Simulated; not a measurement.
**CrClO: parallel and opposed starts**

Wanted: the moments of CrClO and the energy of each order that was tried.

Calculated with an electronic-structure code; PBEsol with U = 2.1 eV on Cr d; plane-wave spin-polarised DFT, collinear, default PAW files, self-consistent single point.

## (1) The starting structure

Symmetry: Pmmn, No. 59, orthorhombic system. The conventional cell has a = 3.190 Å, b = 3.867 Å, c = 7.952 Å, α = 90.00°, β = 90.00°, γ = 90.00°. Cr has 4 O at 1.98 to 2.03 Å and 2 Cl at 2.32 Å nearest. Nearest to Cl lie 2 Cr at 2.32 Å. Nearest to O lie 4 Cr at 1.98 to 2.03 Å. Farther neighbours and most contacts between anions are not listed.

## (2) Order 1, typed as ferro ++

The first start has every moment pointing the same way.

File input.yaml:

```yaml
crystal:
  lattice:
    - [3.19007562, 0.0, 0.0]
    - [0.0, 3.86656054, 0.0]
    - [0.0, 0.0, 7.95246044]
  atoms:
    - { symbol: Cr, position: [0.0, 0.0, 0.10604032], spin: 3.0 }
    - { symbol: Cr, position: [0.5, 0.5, 0.89395968], spin: 3.0 }
    - { symbol: Cl, position: [0.0, 0.5, 0.68142194] }
    - { symbol: Cl, position: [0.5, 0.0, 0.31857806] }
    - { symbol: O, position: [0.5, 0.0, 0.9478179] }
    - { symbol: O, position: [0.0, 0.5, 0.0521821] }
magnetization:
  spin_polarized: true
kpoints:
  mp_grid: { grid: [10, 8, 4] }
hamiltonian:
  xc: pbesol
  hubbard:
    sites: [{ species: Cr, l: d, u_eff: 2.1 }]
    projectors: ortho-atomic
scf:
  occupations: { method: fermi_dirac, width: 0.1 }
checkpoint:
  write: ground.run
  compress: false
  write_wavefunctions: false
  write_every: 100000
```

Launch:

```sh
> dft run input.yaml --threads 4 --pin off --max-ram 8192MiB --backend cpu --events-out ev --progress --plain --runs-dir out
```

Numbers of over 12 decimals in the logs are rounded to 6 here.

What it wrote:

```text
Engine: dft, x86_64-unknown-linux-gnu
Pseudopotentials: kind: paw
Pseudopotential: Cr, paw, valence charge 14, recommended cutoff 420 eV (normal), Cr.paw
Pseudopotential: Cl, paw, valence charge 7, recommended cutoff 420 eV (normal), Cl.paw
Pseudopotential: O, paw, valence charge 6, recommended cutoff 420 eV (normal), O.paw
Functional definition: PBEsol
  exchange = pbesol_x
  correlation = pbesol_c
Crystal: 6 atoms, lattice volume = 98.091 Å³
Basis set: ecut = 420 eV, 1949 PW (Γ)
Bands: 36, of which v1, the nominal top of the filled ones, is band 27 counted from 1 (26 counted from 0)
Symmetry: 8 space group operations
Space group: Pmmn (ITA 59), of the structure as read, at distance tolerance 4.6e-5 Å
Magnetic group: BNS 59.405 (UNI 503), of the structure as read, at distance tolerance 4.6e-5 Å
k-points: 90 of 320
Non-local potential: Cr, projectors of the file, l = 0: 3, l = 1: 2, l = 2: 3, l = 3: 1
Non-local potential: Cl, projectors of the file, l = 0: 2, l = 1: 2, l = 2: 2
Non-local potential: O, projectors of the file, l = 0: 2, l = 1: 2, l = 2: 1
PAW form: soft (Blöchl's): semilocal exchange-correlation on the pseudo side does not see the compensation charge
PAW frozen core: Cr, regenerated for the run's functional, and the local potential with it (the file was generated under x = pbe(κ = 0.804, μ = 0.219515), c = pbe(β = 0.066725))
PAW frozen core: Cl, regenerated for the run's functional, and the local potential with it (the file was generated under x = pbe(κ = 0.804, μ = 0.219515), c = pbe(β = 0.066725))
PAW frozen core: O, regenerated for the run's functional, and the local potential with it (the file was generated under x = pbe(κ = 0.804, μ = 0.219515), c = pbe(β = 0.066725))
PAW one-centre angular grid: Cr, 590 points (default); XC on 64 Gauss nodes
PAW one-centre angular grid: Cl, 110 points (default); XC on 64 Gauss nodes
PAW one-centre angular grid: O, 110 points (default); XC on 64 Gauss nodes
Initial density: superposition of atomic densities (chi_scale 0.1, normalization cell, long waves kept (reshape's long-wave potential 0.72 eV rms))
Starting moments: Σ|m| = 6 μB on 2 of 6 sites
Initial wavefunctions: pseudopotential atomic-orbital guess
Functional: x = pbesol(κ = 0.804, μ = 0.123457), c = pbesol(β = 0.046)
SCF iter   1: F=—  HF=-9945.493718 eV  |F-HF|=—  |Δ(HF+E_count)|=         —  Δρ=7.28e-2 (↑7.28e-2 ↓4.68e-2)  dr2=4.50e1  dr2_m=4.60e-1  M=5.997 μB ∫|m|=7.381 μB  β_m=1.00  ethr=3.10e-3  ⟨swp⟩=6.2  Hψ=26526  notcnv=0
preconditioner: auto → Kerker (q_TF=auto, 2.470 Å⁻¹)  [metal: Δε(μ)=0.011 eV  Ē_g=9.742 eV  σ=0.100 eV  W_gap=0.03  n_scr=22 (ndim 8)  ℏωp=23.1 eV  f_vac=0.118  D(μ)=1.80/eV (n_scr^D=10)]
spin=Collinear: Kerker preconditioning applied to the charge; magnetization (m = ρ↑ − ρ↓) channel mixes plain (no charge-response kernel on spin).
SCF iter   2: F=—  HF=-9943.594076 eV  |F-HF|=—  |Δ(HF+E_count)|=    1.90e0  Δρ=3.09e-2 (↑3.09e-2 ↓2.07e-2)  dr2=6.57e0  dr2_m=1.63e-1  M=6.000 μB ∫|m|=6.868 μB  β_m=0.30  ethr=3.10e-3  ⟨swp⟩=3.5  Hψ=14822  notcnv=0  defer=138
SCF iter   3: F=—  HF=-9943.605414 eV  |F-HF|=—  |Δ(HF+E_count)|=   1.13e-2  Δρ=2.14e-2 (↑2.14e-2 ↓1.40e-2)  dr2=3.72e0  dr2_m=9.36e-2  M=6.000 μB ∫|m|=6.800 μB  β_m=0.30  ethr=3.10e-3  ⟨swp⟩=2.2  Hψ=9867  notcnv=0  defer=175
SCF iter   4: F=—  HF=-9943.411320 eV  |F-HF|=—  |Δ(HF+E_count)|=   1.94e-1  Δρ=1.28e-2 (↑1.28e-2 ↓9.66e-3)  dr2=1.11e0  dr2_m=4.96e-2  M=6.000 μB ∫|m|=6.739 μB  β_m=0.30  ethr=3.10e-3  ⟨swp⟩=2.5  Hψ=10038  notcnv=0  defer=175
SCF iter   5: F=—  HF=-9943.312361 eV  |F-HF|=—  |Δ(HF+E_count)|=   9.90e-2  Δρ=1.10e-2 (↑1.10e-2 ↓9.60e-3)  dr2=2.99e-1  dr2_m=4.45e-2  M=6.000 μB ∫|m|=6.625 μB  β_m=0.30  ethr=2.06e-3  ⟨swp⟩=2.6  Hψ=9804  notcnv=0  defer=176
SCF iter   6: F=—  HF=-9943.366446 eV  |F-HF|=—  |Δ(HF+E_count)|=   5.41e-2  Δρ=7.93e-3 (↑7.02e-3 ↓7.93e-3)  dr2=1.34e-1  dr2_m=2.32e-2  M=6.000 μB ∫|m|=6.599 μB  β_m=0.30  ethr=5.53e-4  ⟨swp⟩=2.0  Hψ=8097  notcnv=0  defer=176
SCF iter   7: F=—  HF=-9943.432388 eV  |F-HF|=—  |Δ(HF+E_count)|=   6.59e-2  Δρ=6.09e-3 (↑3.72e-3 ↓6.09e-3)  dr2=6.66e-2  dr2_m=1.34e-2  M=6.000 μB ∫|m|=6.573 μB  β_m=0.30  ethr=2.49e-4  ⟨swp⟩=2.0  Hψ=11020  notcnv=0  defer=176
SCF iter   8: F=—  HF=-9943.462080 eV  |F-HF|=—  |Δ(HF+E_count)|=   2.97e-2  Δρ=3.98e-3 (↑3.87e-3 ↓3.98e-3)  dr2=1.22e-2  dr2_m=1.12e-2  M=6.000 μB ∫|m|=6.527 μB  β_m=0.30  ethr=1.23e-4  ⟨swp⟩=2.0  Hψ=7149  notcnv=0  defer=176
Mixer restart at iter 8: flushing history
spin-set hold released at iteration 8 (site moments contracting): the magnetisation degrees of freedom join the quasi-Newton model from the next iteration; the mixer history was flushed
SCF iter   9: F=—  HF=-9943.481626 eV  |F-HF|=—  |Δ(HF+E_count)|=   1.95e-2  Δρ=3.12e-3 (↑3.12e-3 ↓3.03e-3)  dr2=7.34e-3  dr2_m=7.08e-3  M=6.000 μB ∫|m|=6.504 μB  β_m=0.65  ethr=2.25e-5  ⟨swp⟩=1.0  Hψ=6460  notcnv=0  defer=176
SCF iter  10: F=—  HF=-9943.511940 eV  |F-HF|=—  |Δ(HF+E_count)|=   3.03e-2  Δρ=1.11e-3 (↑1.11e-3 ↓6.56e-4)  dr2=1.56e-3  dr2_m=5.66e-4  M=6.000 μB ∫|m|=6.418 μB  β_m=0.82  ethr=1.36e-5  ⟨swp⟩=2.2  Hψ=12002  notcnv=0  defer=176
SCF iter  11: F=—  HF=-9943.513441 eV  |F-HF|=—  |Δ(HF+E_count)|=   1.50e-3  Δρ=5.49e-4 (↑5.43e-4 ↓5.49e-4)  dr2=1.45e-3  dr2_m=3.23e-5  M=6.000 μB ∫|m|=6.396 μB  β_m=0.75  ethr=2.89e-6  ⟨swp⟩=2.2  Hψ=9871  notcnv=0  defer=176
SCF iter  12: F=—  HF=-9943.513425 eV  |F-HF|=—  |Δ(HF+E_count)|=   1.56e-5  Δρ=2.64e-4 (↑2.64e-4 ↓1.36e-4)  dr2=4.85e-4  dr2_m=1.08e-5  M=6.000 μB ∫|m|=6.393 μB  β_m=0.87  ethr=2.68e-6  ⟨swp⟩=2.1  Hψ=9657  notcnv=0  defer=176
SCF iter  13: F=—  HF=-9943.513534 eV  |F-HF|=—  |Δ(HF+E_count)|=   1.09e-4  Δρ=2.05e-4 (↑2.05e-4 ↓1.72e-4)  dr2=3.01e-4  dr2_m=1.71e-6  M=6.000 μB ∫|m|=6.391 μB  β_m=0.93  ethr=8.98e-7  ⟨swp⟩=2.2  Hψ=8750  notcnv=0  defer=176
SCF iter  14: F=—  HF=-9943.513535 eV  |F-HF|=—  |Δ(HF+E_count)|=   1.59e-6  Δρ=8.86e-5 (↑7.29e-5 ↓8.86e-5)  dr2=7.87e-5  dr2_m=1.19e-6  M=6.000 μB ∫|m|=6.390 μB  β_m=0.88  ethr=5.57e-7  ⟨swp⟩=2.0  Hψ=8765  notcnv=0  defer=176
SCF iter  15: F=—  HF=-9943.513527 eV  |F-HF|=—  |Δ(HF+E_count)|=   8.32e-6  Δρ=6.30e-5 (↑6.30e-5 ↓4.30e-5)  dr2=1.36e-5  dr2_m=2.61e-7  M=6.000 μB ∫|m|=6.390 μB  β_m=0.92  ethr=1.46e-7  ⟨swp⟩=2.4  Hψ=9171  notcnv=0  defer=176
SCF iter  16: F=—  HF=-9943.513524 eV  |F-HF|=—  |Δ(HF+E_count)|=   2.92e-6  Δρ=1.89e-5 (↑1.89e-5 ↓1.37e-5)  dr2=1.77e-6  dr2_m=1.35e-8  M=6.000 μB ∫|m|=6.391 μB  β_m=0.96  ethr=2.51e-8  ⟨swp⟩=2.5  Hψ=10425  notcnv=0  defer=176
SCF iter  17: F=—  HF=-9943.513524 eV  |F-HF|=—  |Δ(HF+E_count)|=   3.26e-8  Δρ=4.02e-6 (↑3.67e-6 ↓4.02e-6)  dr2=1.22e-7  dr2_m=2.34e-9  M=6.000 μB ∫|m|=6.391 μB  β_m=0.98  ethr=3.29e-9  ⟨swp⟩=1.7  Hψ=7403  notcnv=0  defer=176
SCF iter  18: F=-9943.513524 eV  HF=-9943.513524 eV  |F-HF|=1.40e-9  |Δ(HF+E_count)|=   3.03e-8  Δρ=2.16e-6 (↑2.16e-6 ↓1.32e-6)  dr2=1.46e-8  dr2_m=5.94e-10  M=6.000 μB ∫|m|=6.390 μB  ethr=1.85e-10  ⟨swp⟩=2.0  Hψ=12062  notcnv=0
SCF 1 converged in 18 iterations: F = -9943.513524 eV  dr2 = 1.46e-8
  greatest PAW one-centre occupation: 1.000 electrons in one spin orbital (limit 2), on the Cr atom at site 1 (counted from 0), in its partial waves of l = 0
SCF converged after 18 iterations
Magnetization: 6.0000 μB (30.0000 up, 24.0000 down)
Absolute magnetization: 6.3891 μB (∫|ρ↑−ρ↓|, with the PAW one-centre terms)
Spin contamination: 0.0752 ħ² per cell (⟨S²⟩ above its minimum at these occupations)
Per-site moments (μB) at R_I (Å): [(2.456226, 0.816814), (2.456226, 0.816814), (-0.016890, 0.958645), (-0.016890, 0.958645), (-0.037327, 0.816814), (-0.037327, 0.816814)]
Free energy (F): -9943.513524 eV
Harris-Foulkes:  -9943.513524 eV  (|F-HF|=1.40e-9)
Internal energy: -9943.513356 eV  (E = F + TS)
E sigma→0 (E₀):  -9943.513440 eV
Entropy (-TS):   -0.000168 eV (-0.028 meV/atom)
Fermi energy:    6.835278 eV
--- Per-component energies (eV) ---
  E_band       = -694.723641
  E_kinetic    = 1349.593432
  E_local      = -8280.035412  (includes V_loc(G=0)·N_el)
  E_nonlocal   = 319.103263
  E_hartree    = 3621.792948
  E_xc         = -631.091151
  E_vxc        = -779.816871  (∫ρ·V_xc dr)
  E_hubbard    = 2.362424  (on-site DFT+U / exact-exchange correction)
  E_vhub       = -4.586920  (the Hubbard potential's part of the band-sum identity)
  E_paw        = -3923.847279  (= ΣΔE_a)
  E_vpaw       = -542.571341  (= ΣTr[D̂ρ^β])
  E_aug_tail   = 0.005815  (compensation charges beyond the density's cutoff)
  E_ewald      = -2401.944835
  E_core_change = 0.547439  (= ΣΔE_core)
  E_smearing   = -0.000168  (= −TS)
  E_closure    = -0.000000  (closes the sum)
  Σ components = -9943.513524   (vs F -9943.513524, Δ=0.00e0)
Occupation matrices written to <dir>
```

The job ended after 10 s (4 threads of Intel Xeon Platinum 8488C (Sapphire Rapids), shared host; peak memory 0.84 GiB; 35 s of CPU time).

Site moment by atom:

| atom | site moment (μB) |
| --- | --- |
| Cr1 | 2.46 |
| Cr2 | 2.46 |
| Cl3 | -0.02 |
| Cl4 | -0.02 |
| O5 | -0.04 |
| O6 | -0.04 |

The run ends ferromagnetic, with moments up to 2.46 μB.

## (3) Order 2, typed as antiferro +−

Opposed moments come next; the k mesh has the same density, so that energies compare.

To compare like with like, the orbital state of the lowest run so far is carried over.

File input.yaml:

```yaml
crystal:
  lattice:
    - [3.19007562, 0.0, 0.0]
    - [0.0, 3.86656054, 0.0]
    - [0.0, 0.0, 7.95246044]
  atoms:
    - { symbol: Cr, position: [0.0, 0.0, 0.10604032], spin: 3.0 }
    - { symbol: Cr, position: [0.5, 0.5, 0.89395968], spin: -3.0 }
    - { symbol: Cl, position: [0.0, 0.5, 0.68142194] }
    - { symbol: Cl, position: [0.5, 0.0, 0.31857806] }
    - { symbol: O, position: [0.5, 0.0, 0.9478179] }
    - { symbol: O, position: [0.0, 0.5, 0.0521821] }
magnetization:
  spin_polarized: true
kpoints:
  mp_grid: { grid: [10, 8, 4] }
hamiltonian:
  xc: pbesol
  hubbard:
    occupation_matrices:
      a0_more:
        matrix:
          - [0.8574, 0.0, 0.0, -0.2529, 0.0]
          - [0.0, 0.3838, 0.0, 0.0, 0.0]
          - [0.0, 0.0, 0.9764, 0.0, 0.0]
          - [-0.2529, 0.0, 0.0, 0.4876, 0.0]
          - [0.0, 0.0, 0.0, 0.0, 0.9854]
      a0_less:
        matrix:
          - [0.1131, 0.0, 0.0, 0.0545, 0.0]
          - [0.0, 0.2453, 0.0, 0.0, 0.0]
          - [0.0, 0.0, 0.0934, 0.0, 0.0]
          - [0.0545, 0.0, 0.0, 0.2026, 0.0]
          - [0.0, 0.0, 0.0, 0.0, 0.0891]
      a1_more:
        matrix:
          - [0.8574, 0.0, 0.0, -0.2529, 0.0]
          - [0.0, 0.3838, 0.0, 0.0, 0.0]
          - [0.0, 0.0, 0.9764, 0.0, 0.0]
          - [-0.2529, 0.0, 0.0, 0.4876, 0.0]
          - [0.0, 0.0, 0.0, 0.0, 0.9854]
      a1_less:
        matrix:
          - [0.1131, 0.0, 0.0, 0.0545, 0.0]
          - [0.0, 0.2453, 0.0, 0.0, 0.0]
          - [0.0, 0.0, 0.0934, 0.0, 0.0]
          - [0.0545, 0.0, 0.0, 0.2026, 0.0]
          - [0.0, 0.0, 0.0, 0.0, 0.0891]
    sites:
      - { site: 0, l: d, u_eff: 2.1, starting_ns: [{ spin: up, occupation_matrix: a0_more }, { spin: down, occupation_matrix: a0_less }] }
      - { site: 1, l: d, u_eff: 2.1, starting_ns: [{ spin: up, occupation_matrix: a1_less }, { spin: down, occupation_matrix: a1_more }] }
    projectors: ortho-atomic
scf:
  occupations: { method: fermi_dirac, width: 0.1 }
  lower_state_search: "off"
checkpoint:
  write: ground.run
  compress: false
  write_wavefunctions: false
  write_every: 100000
```

What it wrote:

```text
[...]
Crystal: 6 atoms, lattice volume = 98.091 Å³
Basis set: ecut = 420 eV, 1949 PW (Γ)
Bands: 36, of which v1, the nominal top of the filled ones, is band 27 counted from 1 (26 counted from 0)
Symmetry: 4 space group operations
[...]
k-points: 90 of 320 (time reversal used)
[...]
Starting moments: Σ|m| = 6 μB on 2 of 6 sites
Starting magnetic order: antiferromagnet; an inversion exchanges its spin sublattices: spin-degenerate at every k-point
[...]
SCF iter   1: F=—  HF=-9945.566441 eV  |F-HF|=—  |Δ(HF+E_count)|=         —  Δρ=5.05e-2 (↑5.05e-2 ↓5.05e-2)  dr2=3.05e1  dr2_m=3.91e-1  M=0.000 μB ∫|m|=6.687 μB  β_m=1.00  ethr=3.10e-3  ⟨swp⟩=6.3  Hψ=27416  notcnv=0
[...]
SCF iter   2: F=—  HF=-9944.419662 eV  |F-HF|=—  |Δ(HF+E_count)|=    1.15e0  Δρ=2.36e-2 (↑2.36e-2 ↓2.36e-2)  dr2=6.92e0  dr2_m=6.52e-2  M=0.000 μB ∫|m|=6.547 μB  β_m=0.30  ethr=3.10e-3  ⟨swp⟩=3.2  Hψ=14361  notcnv=0
[...]
spin=Collinear: Resta preconditioning applied to the charge; magnetization (m = ρ↑ − ρ↓) channel mixes plain (no charge-response kernel on spin).
SCF iter   3: F=—  HF=-9943.833731 eV  |F-HF|=—  |Δ(HF+E_count)|=   5.86e-1  Δρ=1.45e-2 (↑1.45e-2 ↓1.45e-2)  dr2=2.68e0  dr2_m=3.33e-2  M=0.000 μB ∫|m|=6.515 μB  β_m=0.30  ethr=3.10e-3  ⟨swp⟩=3.3  Hψ=11255  notcnv=0
[...]
SCF iter  15: F=-9943.479414 eV  HF=-9943.479414 eV  |F-HF|=4.47e-9  |Δ(HF+E_count)|=   3.71e-8  Δρ=1.79e-6 (↑1.79e-6 ↓1.55e-6)  dr2=1.19e-8  dr2_m=2.38e-10  M=-0.000 μB ∫|m|=6.338 μB  ethr=1.25e-10  ⟨swp⟩=1.0  Hψ=16437  notcnv=0
SCF 1 converged in 15 iterations: F = -9943.479414 eV  dr2 = 1.19e-8
[...]
SCF converged after 15 iterations
an eigenvalue changed by more than its tolerance at an iteration that met the thresholds in force, so the SCF went on 1 time: the last check found none over its tolerance
Magnetization: -0.0000 μB (27.0000 up, 27.0000 down)
Absolute magnetization: 6.3449 μB (∫|ρ↑−ρ↓|, with the PAW one-centre terms)
[...]
Per-site moments (μB) at R_I (Å): [(2.421653, 0.816814), (-2.421662, 0.816814), (0.018642, 0.958645), (-0.018640, 0.958645), (-0.014358, 0.816814), (0.014353, 0.816814)]
Free energy (F): -9943.479414 eV
[...]
Internal energy: -9943.479368 eV  (E = F + TS)
E sigma→0 (E₀):  -9943.479391 eV
Entropy (-TS):   -0.000046 eV (-0.008 meV/atom)
Fermi energy:    6.829584 eV
[...]
--- Specified on-site occupations, and those of the state reported ---
  electrons in the specified blocks: 8.8682 specified, 8.8696 found
  site 0 (l=d) ↑: largest change of an orbital's occupation 0.0210; electrons 3.6906 specified, 3.6702 found; spectral distance 0.0210
  site 1 (l=d) ↓: largest change of an orbital's occupation 0.0210; electrons 3.6906 specified, 3.6702 found; spectral distance 0.0210
[...]
Occupation matrices written to <dir>
```

It took 15 s on 4 threads; peak memory 0.85 GiB; 56 s of CPU time.

Site moment by atom:

| atom | site moment (μB) |
| --- | --- |
| Cr1 | 2.42 |
| Cr2 | -2.42 |
| Cl3 | 0.02 |
| Cl4 | -0.02 |
| O5 | -0.01 |
| O6 | 0.01 |

The run ends antiferromagnetic, with moments up to 2.42 μB, 5.68 meV an atom above the first run in free energy.

## (4) Run 3 (antiferro q=(1/2,1/2,0) +−+−)

Wavevectors q are in fractions of the reciprocal vectors of the first cell as typed.

To compare like with like, the orbital state of the lowest run so far is carried over.

This order needs a doubled cell of 12 atoms.

Edit input.yaml of step 3 so:

```diff
@@ -2,4 +2,4 @@
   lattice:
-    - [3.19007562, 0.0, 0.0]
-    - [0.0, 3.86656054, 0.0]
+    - [6.38015124, 0.0, 0.0]
+    - [3.19007562, 3.86656054, 0.0]
     - [0.0, 0.0, 7.95246044]
@@ -7,7 +7,13 @@
     - { symbol: Cr, position: [0.0, 0.0, 0.10604032], spin: 3.0 }
+    - { symbol: Cr, position: [0.5, 0.0, 0.10604032], spin: -3.0 }
+    - { symbol: Cr, position: [0.0, 0.5, 0.89395968], spin: 3.0 }
     - { symbol: Cr, position: [0.5, 0.5, 0.89395968], spin: -3.0 }
-    - { symbol: Cl, position: [0.0, 0.5, 0.68142194] }
-    - { symbol: Cl, position: [0.5, 0.0, 0.31857806] }
-    - { symbol: O, position: [0.5, 0.0, 0.9478179] }
-    - { symbol: O, position: [0.0, 0.5, 0.0521821] }
+    - { symbol: Cl, position: [0.75, 0.5, 0.68142194] }
+    - { symbol: Cl, position: [0.25, 0.5, 0.68142194] }
+    - { symbol: Cl, position: [0.25, 0.0, 0.31857806] }
+    - { symbol: Cl, position: [0.75, 0.0, 0.31857806] }
+    - { symbol: O, position: [0.25, 0.0, 0.9478179] }
+    - { symbol: O, position: [0.75, 0.0, 0.9478179] }
+    - { symbol: O, position: [0.75, 0.5, 0.0521821] }
+    - { symbol: O, position: [0.25, 0.5, 0.0521821] }
 magnetization:
@@ -15,3 +21,3 @@
 kpoints:
-  mp_grid: { grid: [10, 8, 4] }
+  mp_grid: { grid: [6, 8, 4] }
 hamiltonian:
@@ -50,3 +56,5 @@
       - { site: 0, l: d, u_eff: 2.1, starting_ns: [{ spin: up, occupation_matrix: a0_more }, { spin: down, occupation_matrix: a0_less }] }
-      - { site: 1, l: d, u_eff: 2.1, starting_ns: [{ spin: up, occupation_matrix: a1_less }, { spin: down, occupation_matrix: a1_more }] }
+      - { site: 1, l: d, u_eff: 2.1, starting_ns: [{ spin: up, occupation_matrix: a0_less }, { spin: down, occupation_matrix: a0_more }] }
+      - { site: 2, l: d, u_eff: 2.1, starting_ns: [{ spin: up, occupation_matrix: a1_more }, { spin: down, occupation_matrix: a1_less }] }
+      - { site: 3, l: d, u_eff: 2.1, starting_ns: [{ spin: up, occupation_matrix: a1_less }, { spin: down, occupation_matrix: a1_more }] }
     projectors: ortho-atomic
```

What it wrote:

```text
[...]
Crystal: 12 atoms, lattice volume = 196.181 Å³
Basis set: ecut = 420 eV, 3845 PW (Γ)
Bands: 72, of which v1, the nominal top of the filled ones, is band 54 counted from 1 (53 counted from 0)
Symmetry: 4 space group operations
[...]
k-points: 78 of 192
[...]
Starting moments: Σ|m| = 12 μB on 4 of 12 sites
[...]
Free energy (F): -19886.868431 eV
[...]
Internal energy: -19886.868396 eV  (E = F + TS)
E sigma→0 (E₀):  -19886.868413 eV
Entropy (-TS):   -0.000035 eV (-0.003 meV/atom)
Fermi energy:    6.799466 eV
[...]
--- Specified on-site occupations, and those of the state reported ---
  electrons in the specified blocks: 17.7364 specified, 17.7404 found
[...]
Occupation matrices written to <dir>
[key lines of the parts left out:]
SCF converged after 16 iterations
Magnetization: 0.0000 μB (54.0000 up, 54.0000 down)
```

The job ended after 45 s (4 threads; peak memory 2 GiB; 3 min of CPU time).

Site moment by atom:

| atom | site moment (μB) |
| --- | --- |
| Cr1 | 2.40 |
| Cr2 | -2.40 |
| Cr3 | 2.40 |
| Cr4 | -2.40 |
| Cl5 | 0.00 |
| Cl6 | 0.00 |
| Cl7 | 0.00 |
| Cl8 | 0.00 |
| O9 | 0.00 |
| O10 | 0.00 |
| O11 | 0.00 |
| O12 | 0.00 |

The run ends antiferromagnetic, with moments up to 2.40 μB, 13.2 meV an atom above the first run in free energy.

(Part 1 of 2 ends here.)

[Logs and program files are shortened in this print: banners, set-up blocks, solver, clock and traceback lines can be left out without a mark of their own.]

[Logs are printed without paths, hosts, clocks, repeated set-up lines and the standing remarks that a program may print on its own settings, such as how far it seeks lower states.]

[Hosts, paths, dates, database ids (printed as entryN), source tags and the programs' standing remarks are cut or masked in the printed files.]

[Where a cell is said to come from a database of computed structures, the database is the Materials Project.]
